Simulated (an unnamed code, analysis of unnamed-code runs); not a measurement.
## Migration in RbTe (Pbam): V_Rb hop (3.5 Å), charge −1

Wanted: path and barrier of a jump of Rb in RbTe (Pbam) at charge −1. The case: V_Rb hop (3.5 Å), in a cell of 48 host atoms with 1 Rb taken out.

Program: the unnamed code. Level of theory: plane-wave PAW DFT, PBEsol; nudged elastic band between two relaxed defect structures at fixed charge in a uniform background. Results are calculated unless marked as measured.

## (1) The structure

The cell holds 47 atoms: 23 Rb and 24 Te. Its edges and angles: a = 12.317 Å, b = 12.317 Å, c = 14.553 Å, α = 90.0°, β = 90.0°, γ = 55.3°. It derives from RbTe (space group Pbam). Nearest the centre at fractional (0.751, 0.250, 0.500): Rb18 at 1.76 Å, Te43 at 3.37 Å, Te27 at 3.37 Å, Te41 at 3.37 Å, Te25 at 3.37 Å, Rb22 at 4.41 Å, Rb20 at 4.42 Å, Te40 at 4.56 Å. The cell carries charge −1.

The cell's shortest repeat is 11.4 Å.

## (2) Relaxation of the start point, charge −1

A barrier is counted from a minimum, so both ends are relaxed first. Small random displacements break the symmetry of the ideal sites, so that the defect can distort if it gains by it. The charge of −1 is set by the electron count, and a uniform background keeps the cell neutral.

Input file qm1.start/input.yaml:

```yaml
crystal:
  lattice:
    - [5.72037898, 10.90757614, 0.0]
    - [-5.72037898, 10.90757614, 0.0]
    - [0.0, 0.0, 14.55346602]
  atoms:
    - { symbol: Rb, position: [0.26998526, 0.59651759, 0.16666667] }
    - { symbol: Rb, position: [0.76998526, 0.09651759, 0.16666667] }
    - { symbol: Rb, position: [0.23001474, 0.90348241, 0.16666667] }
    - { symbol: Rb, position: [0.73001474, 0.40348241, 0.16666667] }
    - { symbol: Rb, position: [0.40348241, 0.23001474, 0.16666667] }
    - { symbol: Rb, position: [0.90348241, 0.73001474, 0.16666667] }
    - { symbol: Rb, position: [0.09651759, 0.26998526, 0.16666667] }
    - { symbol: Rb, position: [0.59651759, 0.76998526, 0.16666667] }
    - { symbol: Te, position: [0.01920719, 0.87493513, 0.0] }
    - { symbol: Te, position: [0.51920718, 0.37493513, 0.0] }
    - { symbol: Te, position: [0.48079282, 0.62506487, 0.0] }
    - { symbol: Te, position: [0.98079282, 0.12506487, 0.0] }
    - { symbol: Te, position: [0.12506487, 0.48079282, 0.0] }
    - { symbol: Te, position: [0.62506487, 0.98079282, 0.0] }
    - { symbol: Te, position: [0.37493513, 0.01920719, 0.0] }
    - { symbol: Te, position: [0.87493513, 0.51920718, 0.0] }
    - { symbol: Rb, position: [0.26998526, 0.59651759, 0.5] }
    - { symbol: Rb, position: [0.76998526, 0.09651759, 0.5] }
    - { symbol: Rb, position: [0.23001474, 0.90348241, 0.5] }
    - { symbol: Rb, position: [0.40348241, 0.23001474, 0.5] }
    - { symbol: Rb, position: [0.90348241, 0.73001474, 0.5] }
    - { symbol: Rb, position: [0.09651759, 0.26998526, 0.5] }
    - { symbol: Rb, position: [0.59651759, 0.76998526, 0.5] }
    - { symbol: Te, position: [0.01920719, 0.87493513, 0.33333333] }
    - { symbol: Te, position: [0.51920718, 0.37493513, 0.33333333] }
    - { symbol: Te, position: [0.48079282, 0.62506487, 0.33333333] }
    - { symbol: Te, position: [0.98079282, 0.12506487, 0.33333333] }
    - { symbol: Te, position: [0.12506487, 0.48079282, 0.33333333] }
    - { symbol: Te, position: [0.62506487, 0.98079282, 0.33333333] }
    - { symbol: Te, position: [0.37493513, 0.01920719, 0.33333333] }
    - { symbol: Te, position: [0.87493513, 0.51920718, 0.33333333] }
    - { symbol: Rb, position: [0.26998526, 0.59651759, 0.83333333] }
    - { symbol: Rb, position: [0.76998526, 0.09651759, 0.83333333] }
    - { symbol: Rb, position: [0.23001474, 0.90348241, 0.83333333] }
    - { symbol: Rb, position: [0.73001474, 0.40348241, 0.83333333] }
    - { symbol: Rb, position: [0.40348241, 0.23001474, 0.83333333] }
    - { symbol: Rb, position: [0.90348241, 0.73001474, 0.83333333] }
    - { symbol: Rb, position: [0.09651759, 0.26998526, 0.83333333] }
    - { symbol: Rb, position: [0.59651759, 0.76998526, 0.83333333] }
    - { symbol: Te, position: [0.01920719, 0.87493513, 0.66666667] }
    - { symbol: Te, position: [0.51920718, 0.37493513, 0.66666667] }
    - { symbol: Te, position: [0.48079282, 0.62506487, 0.66666667] }
    - { symbol: Te, position: [0.98079282, 0.12506487, 0.66666667] }
    - { symbol: Te, position: [0.12506487, 0.48079282, 0.66666667] }
    - { symbol: Te, position: [0.62506487, 0.98079282, 0.66666667] }
    - { symbol: Te, position: [0.37493513, 0.01920719, 0.66666667] }
    - { symbol: Te, position: [0.87493513, 0.51920718, 0.66666667] }
total_charge: -1
basis:
  ecutwfc: 420
  xc_grid: 2
hamiltonian:
  xc: pbesol
kpoints:
  mp_grid: { grid: [1, 1, 1] }
scf:
  occupations: { method: fixed }
  max_iter: 150
output:
  forces: true
relax:
  f_tol: 0.02
  max_steps: 70
  random_displacement: { amplitude: 0.03, seed: 1511 }
```

The run is started by

```sh
$ dft run input.yaml --threads 4 --pin off --max-ram 7536MiB --backend cpu --events-out ev --progress --plain --runs-dir out
```

Numbers of over 12 decimals in the logs are rounded to 6 here.

Log:

```text
[... repeated set-up lines and file paths are left out, and long positions are rounded to six places ...]
The last accepted step is kept in <dir> (removed where the run ends without a failure and the disk answers)
Engine: dft, x86_64-unknown-linux-gnu
Pseudopotentials: kind: paw
Pseudopotential: Rb, paw, valence charge 9, recommended cutoff 420 eV (normal), Rb.paw
Pseudopotential: Te, paw, valence charge 16, recommended cutoff 420 eV (normal), Te.paw
Functional definition: PBEsol
  exchange = pbesol_x
  correlation = pbesol_c
Crystal: 47 atoms, lattice volume = 1816.141 Å³
Basis set: ecut = 420 eV, 35495 PW (Γ), exchange–correlation on 180×180×200 points (8 copies of the dense FFT grid, shifted against one another)
Bands: 356, of which v1, the nominal top of the filled ones, is band 296 counted from 1 (295 counted from 0)
Symmetry: 1 space group operations
k-points: 1
Non-local potential: Rb, projectors of the file, l = 0: 3, l = 1: 2, l = 2: 2
Non-local potential: Te, projectors of the file, l = 0: 2, l = 1: 2, l = 2: 2, l = 3: 2
PAW form: soft (Blöchl's): semilocal exchange-correlation on the pseudo side does not see the compensation charge
PAW frozen core: Rb, regenerated for the run's functional, and the local potential with it (the file was generated under x = pbe(κ = 0.804, μ = 0.219515), c = pbe(β = 0.066725))
PAW frozen core: Te, regenerated for the run's functional, and the local potential with it (the file was generated under x = pbe(κ = 0.804, μ = 0.219515), c = pbe(β = 0.066725))
PAW one-centre angular grid: Rb, 110 points (default); XC on 64 Gauss nodes
PAW one-centre angular grid: Te, 590 points (default); XC on 64 Gauss nodes
Initial density: superposition of atomic densities (neutral atoms scaled as one to the charged cell's electrons: chi_scale 0, normalization atom), corrected by the library's trained network
Initial wavefunctions: pseudopotential atomic-orbital guess
Functional: x = pbesol(κ = 0.804, μ = 0.123457), c = pbesol(β = 0.046)
SCF iter   1: F=—  HF=-239656.401207 eV  |F-HF|=—  |Δ(HF+E_count)|=         —  Δρ=3.83e-3  dr2=4.17e-1  ethr=1.77e-3  ⟨swp⟩=5.0  Hψ=1128  notcnv=0  defer=50
preconditioner: auto → Resta (q_TF=auto, 2.263 Å⁻¹)  ε∞=2.9  [insulator: Δε(μ)=0.912 eV  Ē_g=11.060 eV  n_scr=360 (ndim 8)  ℏωp=15.2 eV  f_vac=0.022  ε∞_Penn≈2.9]
SCF iter   2: F=—  HF=-239656.214219 eV  |F-HF|=—  |Δ(HF+E_count)|=   1.87e-1  Δρ=1.70e-3  dr2=7.27e-2  ethr=7.04e-5  ⟨swp⟩=3.0  Hψ=555  notcnv=0  defer=57
SCF iter   3: F=—  HF=-239656.194371 eV  |F-HF|=—  |Δ(HF+E_count)|=   1.98e-2  Δρ=3.71e-4  dr2=3.90e-3  ethr=1.23e-5  ⟨swp⟩=3.0  Hψ=601  notcnv=0  defer=58
SCF iter   4: F=—  HF=-239656.193946 eV  |F-HF|=—  |Δ(HF+E_count)|=   4.25e-4  Δρ=1.53e-4  dr2=7.02e-4  ethr=6.59e-7  ⟨swp⟩=2.0  Hψ=654  notcnv=0  defer=58
SCF iter   5: F=—  HF=-239656.193951 eV  |F-HF|=—  |Δ(HF+E_count)|=   4.50e-6  Δρ=4.15e-5  dr2=5.97e-5  ethr=1.19e-7  ⟨swp⟩=2.0  Hψ=597  notcnv=0  defer=58
SCF iter   6: F=—  HF=-239656.193987 eV  |F-HF|=—  |Δ(HF+E_count)|=   3.68e-5  Δρ=2.33e-5  dr2=4.36e-5  ethr=1.69e-9  ⟨swp⟩=5.0  Hψ=1163  notcnv=0
SCF iter   7: F=-239656.193985 eV  HF=-239656.193985 eV  |F-HF|=6.42e-7  |Δ(HF+E_count)|=   2.79e-6  Δρ=6.98e-6  dr2=1.91e-6  ethr=1.69e-9  ⟨swp⟩=3.0  Hψ=1173  notcnv=0
SCF 1 converged in 7 iterations: F = -239656.193985 eV  dr2 = 1.91e-6
  greatest PAW one-centre occupation: 0.998 electrons in one spin orbital (limit 2), on the Te atom at site 42 (counted from 0), in its partial waves of l = 2
relax step   1: F+E_penalty+E_count = -239656.19398524 eV  Δ(F+E_penalty+E_count) = +0.000e0 eV  max|allowed force component| = 4.188e-1 eV/Å  Δτ_max = 0.0000 Å  (7 SCF iters, dr2 threshold 1.00e-5 eV, accepted)
[... the SCF cycles and remarks between the steps are left out from here to the last step ...]
relax step   2: F+E_penalty+E_count = -239656.49431470 eV  Δ(F+E_penalty+E_count) = -3.003e-1 eV  max|allowed force component| = 2.331e-1 eV/Å  Δτ_max = 0.1945 Å  (7 SCF iters, dr2 threshold 1.10e-5 eV, accepted)
relax step   3: F+E_penalty+E_count = -239656.58360967 eV  Δ(F+E_penalty+E_count) = -8.929e-2 eV  max|allowed force component| = 8.145e-2 eV/Å  Δτ_max = 0.1948 Å  (7 SCF iters, dr2 threshold 3.40e-6 eV, accepted)
relax step   4: F+E_penalty+E_count = -239656.60547708 eV  Δ(F+E_penalty+E_count) = -2.187e-2 eV  max|allowed force component| = 2.967e-2 eV/Å  Δτ_max = 0.2000 Å  (8 SCF iters, dr2 threshold 8.10e-7 eV, accepted)
SCF iter   1: F=—  HF=-239656.622951 eV  |F-HF|=—  |Δ(HF+E_count)|=         —  Δρ=1.16e-3  dr2=4.16e-2  ethr=6.18e-5  ⟨swp⟩=6.0  Hψ=669  notcnv=0  defer=57
SCF iter   2: F=—  HF=-239656.612518 eV  |F-HF|=—  |Δ(HF+E_count)|=   1.04e-2  Δρ=4.62e-4  dr2=3.03e-3  ethr=7.03e-6  ⟨swp⟩=3.0  Hψ=694  notcnv=0  defer=58
SCF iter   3: F=—  HF=-239656.611868 eV  |F-HF|=—  |Δ(HF+E_count)|=   6.50e-4  Δρ=1.96e-4  dr2=4.99e-4  ethr=5.12e-7  ⟨swp⟩=2.0  Hψ=590  notcnv=0  defer=58
SCF iter   4: F=—  HF=-239656.611859 eV  |F-HF|=—  |Δ(HF+E_count)|=   9.07e-6  Δρ=4.14e-5  dr2=5.52e-5  ethr=8.43e-8  ⟨swp⟩=2.0  Hψ=596  notcnv=0  defer=56
SCF iter   5: F=—  HF=-239656.610974 eV  |F-HF|=—  |Δ(HF+E_count)|=   8.84e-4  Δρ=1.23e-5  dr2=5.94e-6  ethr=9.32e-9  ⟨swp⟩=2.0  Hψ=373  notcnv=0  defer=55
SCF iter   6: F=—  HF=-239656.610975 eV  |F-HF|=—  |Δ(HF+E_count)|=   1.12e-6  Δρ=5.20e-6  dr2=1.41e-6  ethr=1.00e-9  ⟨swp⟩=3.0  Hψ=663  notcnv=0  defer=55
SCF iter   7: F=—  HF=-239656.610975 eV  |F-HF|=—  |Δ(HF+E_count)|=   1.14e-7  Δρ=1.77e-6  dr2=1.15e-7  ethr=2.39e-10  ⟨swp⟩=2.0  Hψ=370  notcnv=0  defer=55
SCF iter   8: F=-239656.610975 eV  HF=-239656.610975 eV  |F-HF|=4.45e-9  |Δ(HF+E_count)|=   4.21e-8  Δρ=5.58e-7  dr2=1.06e-8  ethr=1.69e-11  ⟨swp⟩=4.0  Hψ=965  notcnv=0
SCF 5 converged in 8 iterations: F = -239656.610975 eV  dr2 = 1.06e-8
relax step   5: F+E_penalty+E_count = -239656.61097542 eV  Δ(F+E_penalty+E_count) = -5.498e-3 eV  max|allowed force component| = 1.002e-2 eV/Å  Δτ_max = 0.0393 Å  (8 SCF iters, accepted)
SCF converged after 8 iterations
Free energy (F): -239656.610975 eV
Harris-Foulkes:  -239656.610975 eV  (|F-HF|=4.45e-9)
Internal energy: -239656.610975 eV  (E = F + TS)
E sigma→0 (E₀):  -239656.610975 eV
Fermi energy:    6.071581 eV
--- Per-component energies (eV) ---
  E_band       = -8563.639505
  E_kinetic    = 8805.649714
  E_local      = -49226.048071  (includes V_loc(G=0)·N_el)
  E_nonlocal   = -3362.910401
  E_hartree    = 25450.787112
  E_xc         = -5953.873983
  E_vxc        = -5661.461904  (∫ρ·V_xc dr)
  E_paw        = -169135.889479  (= ΣΔE_a)
  E_vpaw       = -10020.437734  (= ΣTr[D̂ρ^β])
  E_aug_tail   = -0.004344  (compensation charges beyond the density's cutoff)
  E_ewald      = -46246.161516
  E_core_change = 11.839992  (= ΣΔE_core)
  E_smearing   = -0.000000  (= −TS)
  E_closure    = -0.000000  (closes the sum)
  E_deformation_potential = -12.142062  (in the stress; not in F)
  Σ components = -239656.610975   (vs F -239656.610975, Δ=0.00e0)
--- Forces (eV/Å), atoms counted from 1 ---
  atom   1  Rb     0.00136371    -0.00470177    -0.00345281
  atom   2  Rb     0.00010574     0.00084942    -0.00100519
  [... 15 atoms left out ...]
  atom  18  Rb    -0.00626077    -0.00019949    -0.00005087
  [... 1 atom left out ...]
  atom  20  Rb     0.00117799    -0.00116363     0.00010157
  [... 1 atom left out ...]
  atom  22  Rb     0.00453368    -0.00568863     0.00058821
  [... 1 atom left out ...]
  atom  24  Te     0.00378595    -0.00051332    -0.00161986
  atom  25  Te     0.00495185     0.00096377     0.00152034
  [... 1 atom left out ...]
  atom  27  Te    -0.00620305    -0.00125248    -0.00053451
  [... 12 atoms left out ...]
  atom  40  Te     0.00376809    -0.00047355     0.00196696
  atom  41  Te     0.00459368     0.00167292    -0.00132968
  atom  42  Te    -0.00256413     0.00097101     0.00194858
  atom  43  Te    -0.00653659    -0.00141084     0.00072919
  [... 4 atoms left out ...]
  max |Σ_I F_I| component: 1.74e-5 eV/Å
--- Relaxed structure (5 steps of the walk, 5 accepted, 0 SCFs on fresh bases) ---
  F+E_penalty+E_count = -239656.61097542 eV   max|allowed force component| = 1.002e-2 eV/Å
  atoms:
    - { symbol: Rb, position: [0.270017, 0.595314, 0.160798] }
    - { symbol: Rb, position: [0.769235, 0.095482, 0.168556] }
    [... 15 atoms left out ...]
    - { symbol: Rb, position: [0.759817, 0.146304, 0.499735] }
    [... 1 atom left out ...]
    - { symbol: Rb, position: [0.400628, 0.226270, 0.499746] }
    [... 1 atom left out ...]
    - { symbol: Rb, position: [0.066596, 0.284225, 0.499649] }
    [... 1 atom left out ...]
    - { symbol: Te, position: [0.023551, 0.870400, 0.331498] }
    - { symbol: Te, position: [0.511552, 0.378842, 0.329231] }
    [... 1 atom left out ...]
    - { symbol: Te, position: [0.981112, 0.120325, 0.328405] }
    [... 12 atoms left out ...]
    - { symbol: Te, position: [0.023629, 0.870410, 0.667917] }
    - { symbol: Te, position: [0.511695, 0.378745, 0.670238] }
    - { symbol: Te, position: [0.465773, 0.630123, 0.670432] }
    - { symbol: Te, position: [0.981234, 0.120312, 0.671006] }
    [... 4 atoms left out ...]
```

It took 30 s on 4 threads of Intel Xeon Platinum 8559C (Emerald Rapids), shared host; peak memory 2.1 GiB.

The steps of the relaxation:

| step | energy less that of the first step (eV) | largest force component (eV/Å) |
| --- | --- | --- |
| 1 | 0.0000 | 0.4188 |
| 2 | -0.3003 | 0.2331 |
| 3 | -0.3896 | 0.0815 |
| 4 | -0.4115 | 0.0297 |
| 5 | -0.4170 | 0.0100 |

The atoms that moved most (Å, from the sites as typed, ahead of the random displacement, the mean shift of all atoms taken out):

```
atom      dx      dy      dz  length
Rb18  -0.343   0.434   0.000   0.553
Rb23   0.281  -0.264   0.000   0.386
Rb22  -0.253  -0.169  -0.001   0.304
Te31  -0.001   0.166  -0.049   0.173
Te47   0.000   0.164   0.049   0.171
Te26  -0.117  -0.108  -0.059   0.169
Te42  -0.115  -0.107   0.059   0.168
Te13   0.042  -0.131   0.000   0.138
```

Neighbours of Rb18 at the end:

```
atom  distance (Å)
Te27         3.572
Te43         3.572
Te41         3.707
Te25         3.708
Te40         3.942
Te24         3.942
Rb20         3.948
Te29         4.112
Te45         4.112
```

Read from the output:

* free energy: -239656.6110 eV
* r.m.s. move of the farther half of the atoms: 0.06957 Å
* largest move from the ideal geometry of this structure, a common shift of the far atoms taken out: 0.5491 Å

The relaxation gained 0.417 eV and ended with a largest force component of 0.010 eV/Å.

## (3) Relaxation of the end point, charge −1

The end point is relaxed in the same cell and settings, so that the two energies compare. Atoms more than 3.2 Å from the middle of the hop start where the first relaxation left them, the nearer ones on or close to their ideal places, with small random displacements.

Input file qm1.end/input.yaml:

```yaml
crystal:
  lattice:
    - [5.72037898, 10.90757614, 0.0]
    - [-5.72037898, 10.90757614, 0.0]
    - [0.0, 0.0, 14.55346602]
  atoms:
    - { symbol: Rb, position: [0.26774096, 0.59707712, 0.16107734] }
    - { symbol: Rb, position: [0.76695911, 0.09724545, 0.16883529] }
[... 15 atom lines left out ...]
    - { symbol: Rb, position: [0.731266, 0.402772, 0.5] }
    - { symbol: Rb, position: [0.22654181, 0.9072085, 0.49994404] }
    - { symbol: Rb, position: [0.39835137, 0.22803401, 0.50002572] }
[... 1 atom line left out ...]
    - { symbol: Rb, position: [0.06431983, 0.28598864, 0.49992824] }
[... 1 atom line left out ...]
    - { symbol: Te, position: [0.02127486, 0.87216356, 0.33177726] }
    - { symbol: Te, position: [0.50927627, 0.38060527, 0.32951015] }
    - { symbol: Te, position: [0.46332153, 0.63198958, 0.32928369] }
    - { symbol: Te, position: [0.97883531, 0.12208833, 0.32868376] }
[... 12 atom lines left out ...]
    - { symbol: Te, position: [0.0213525, 0.87217363, 0.66819644] }
    - { symbol: Te, position: [0.50941855, 0.38050874, 0.6705176] }
    - { symbol: Te, position: [0.46349662, 0.63188613, 0.67071091] }
    - { symbol: Te, position: [0.97895759, 0.12207558, 0.67128544] }
[... 3 atom lines left out ...]
    - { symbol: Te, position: [0.88006092, 0.52841233, 0.67000621] }
total_charge: -1
basis:
  ecutwfc: 420
  xc_grid: 2
hamiltonian:
  xc: pbesol
kpoints:
  mp_grid: { grid: [1, 1, 1] }
scf:
  occupations: { method: fixed }
  max_iter: 150
output:
  forces: true
relax:
  f_tol: 0.02
  max_steps: 70
  random_displacement: { amplitude: 0.01, seed: 1511 }
```

Log:

```text
[...]
Crystal: 47 atoms, lattice volume = 1816.141 Å³
Basis set: ecut = 420 eV, 35495 PW (Γ), exchange–correlation on 180×180×200 points (8 copies of the dense FFT grid, shifted against one another)
Bands: 356, of which v1, the nominal top of the filled ones, is band 296 counted from 1 (295 counted from 0)
Symmetry: 1 space group operations
k-points: 1
[...]
SCF iter   1: F=—  HF=-239656.357454 eV  |F-HF|=—  |Δ(HF+E_count)|=         —  Δρ=3.80e-3  dr2=3.90e-1  ethr=1.77e-3  ⟨swp⟩=5.0  Hψ=1134  notcnv=0  defer=49
[...]
SCF iter   7: F=-239656.162081 eV  HF=-239656.162079 eV  |F-HF|=1.85e-6  |Δ(HF+E_count)|=   4.44e-6  Δρ=7.18e-6  dr2=1.83e-6  ethr=1.69e-9  ⟨swp⟩=3.0  Hψ=1106  notcnv=0
SCF 1 converged in 7 iterations: F = -239656.162081 eV  dr2 = 1.83e-6
[...]
[... 4 atoms left out ...]
  max |Σ_I F_I| component: 3.46e-5 eV/Å
--- Relaxed structure (5 steps of the walk, 5 accepted, 0 SCFs on fresh bases) ---
  F+E_penalty+E_count = -239656.60864268 eV   max|allowed force component| = 1.809e-2 eV/Å
  atoms:
    - { symbol: Rb, position: [0.266402, 0.598087, 0.164185] }
    - { symbol: Rb, position: [0.768012, 0.095883, 0.175199] }
    [... 15 atoms left out ...]
    - { symbol: Rb, position: [0.737225, 0.354060, 0.499934] }
    [... 1 atom left out ...]
    - { symbol: Rb, position: [0.431815, 0.216731, 0.499926] }
    [... 1 atom left out ...]
    - { symbol: Rb, position: [0.097800, 0.274572, 0.499914] }
    [... 1 atom left out ...]
    - { symbol: Te, position: [0.031406, 0.869712, 0.329175] }
    - { symbol: Te, position: [0.515206, 0.380324, 0.328176] }
    [... 1 atom left out ...]
    - { symbol: Te, position: [0.986380, 0.120892, 0.329898] }
    [... 12 atoms left out ...]
    - { symbol: Te, position: [0.031588, 0.869651, 0.670644] }
    - { symbol: Te, position: [0.515241, 0.380288, 0.671694] }
    - { symbol: Te, position: [0.473667, 0.629841, 0.668332] }
    - { symbol: Te, position: [0.986469, 0.120861, 0.669935] }
    [... 4 atoms left out ...]
[key lines of the parts left out:]
SCF converged after 4 iterations
Free energy (F): -239656.608643 eV
Fermi energy:    6.070823 eV
```

Wall time 27 s (4 threads); peak memory 2.1 GiB; 1.7 min of CPU time.

Relaxation path:

| step | energy less that of the first step (eV) | largest force component (eV/Å) |
| --- | --- | --- |
| 1 | 0.0000 | 0.6463 |
| 2 | -0.2943 | 0.3456 |
| 3 | -0.4111 | 0.1276 |
| 4 | -0.4466 | 0.0182 |
| 5 | -0.4466 | 0.0181 |

The atoms that moved most (Å, from the sites as typed, ahead of the random displacement):

| atom | dx | dy | dz | length |
| --- | --- | --- | --- | --- |
| Rb18 | 0.313 | -0.466 | 0.000 | 0.561 |
| Rb20 | 0.256 | 0.242 | 0.000 | 0.352 |
| Rb22 | 0.257 | 0.241 | 0.001 | 0.352 |
| Rb21 | -0.196 | 0.182 | 0.000 | 0.267 |
| Rb23 | -0.186 | 0.175 | 0.000 | 0.256 |
| Te45 | -0.034 | -0.114 | 0.079 | 0.143 |
| Te29 | -0.033 | -0.113 | -0.079 | 0.142 |
| Te31 | -0.030 | -0.100 | 0.081 | 0.132 |

Neighbours of Rb18 at the end:

```csv
atom,distance (Å)
Te41,3.581
Te25,3.581
Te27,3.710
Te43,3.711
Te42,3.942
Te26,3.944
Rb22,3.967
Te47,4.131
Te31,4.132
```

This step gave:

```yaml
free_energy: -239656.6086 eV
r_m_s_move_of_the_farther_half_of_the_atoms: 0.06463 Å
largest_move_from_the_ideal_geometry_of_this_structure_a_common_shift_of_the_far_atoms_taken_out: 0.5501 Å
```

The relaxation gained 0.447 eV and ended with a largest force component of 0.018 eV/Å. The end lies 0.002 eV above the start.

[end of part 1 of 2]

[Logs are printed without paths, hosts, clocks, repeated set-up lines and the standing remarks that a program may print on its own settings, such as how far it seeks lower states.]

[Hosts, paths, dates, database ids (printed as entryN), source tags and the programs' standing remarks are cut or masked in the printed files.]
